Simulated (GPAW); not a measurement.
An input for GPAW 26.7.0 (LiTaO3 (R3c)):

```python
import json
import numpy as np
from gpaw.mpi import world
from gpaw.response.g0w0 import G0W0

gw = G0W0('full.gpw',
    filename='gw',
    kpts=[0],
    bands=(30, 34),
    ecut=30,
    nbands=40,
    integrate_gamma='WS',
    ppa=True,
    xc='rALDA',
    fxc_mode='GWG')
gw.calculate()
res = {mode: {k: v for k, v in r.items() if k != 'sigma_eskwn'}
       for mode, r in gw.all_results.items()}

if world.rank == 0:
    with open('result.json', 'w') as f:
        json.dump(res, f, default=lambda x: x.tolist())
```

```sh
mpirun -n 4 gpaw python run.py
```

The stored states that it reads are on a 4×4×4 mesh. Symmetry: R3c, No. 161, trigonal system. The conventional cell has a = 5.154 Å, b = 5.154 Å, c = 13.783 Å, α = 90.00°, β = 90.00°, γ = 120.00°. Nearest to Li lie 6 O at 2.04 to 2.31 Å. Ta has 6 O at 1.91 to 2.07 Å nearest. O has 2 Ta at 1.91 to 2.07 Å and 2 Li at 2.04 to 2.31 Å nearest. Farther neighbours and most contacts between anions are not listed.

Question: How long will it take on 4 MPI ranks of Arm Neoverse V1, shared host, and how much memory?

It took 73 s; on shared hardware allow 37 s to 2.4 min. Peak host memory was 2.4 GiB.

The screening grows as filled bands × empty bands × pairs of k points, times the square of the screening basis for the matrix.

[Paths, hosts, dates, memory and timing lines, banners, echoed tables and standing remarks are left out of the program output.]

[Logs are printed without paths, hosts, clocks, repeated set-up lines and the standing remarks that a program may print on its own settings, such as how far it seeks lower states.]

[Runs of the session that timed out or met a known fault of the program may be left out.]

[Hosts, paths, dates, database ids (printed as entryN), source tags and the programs' standing remarks are cut or masked in the printed files.]
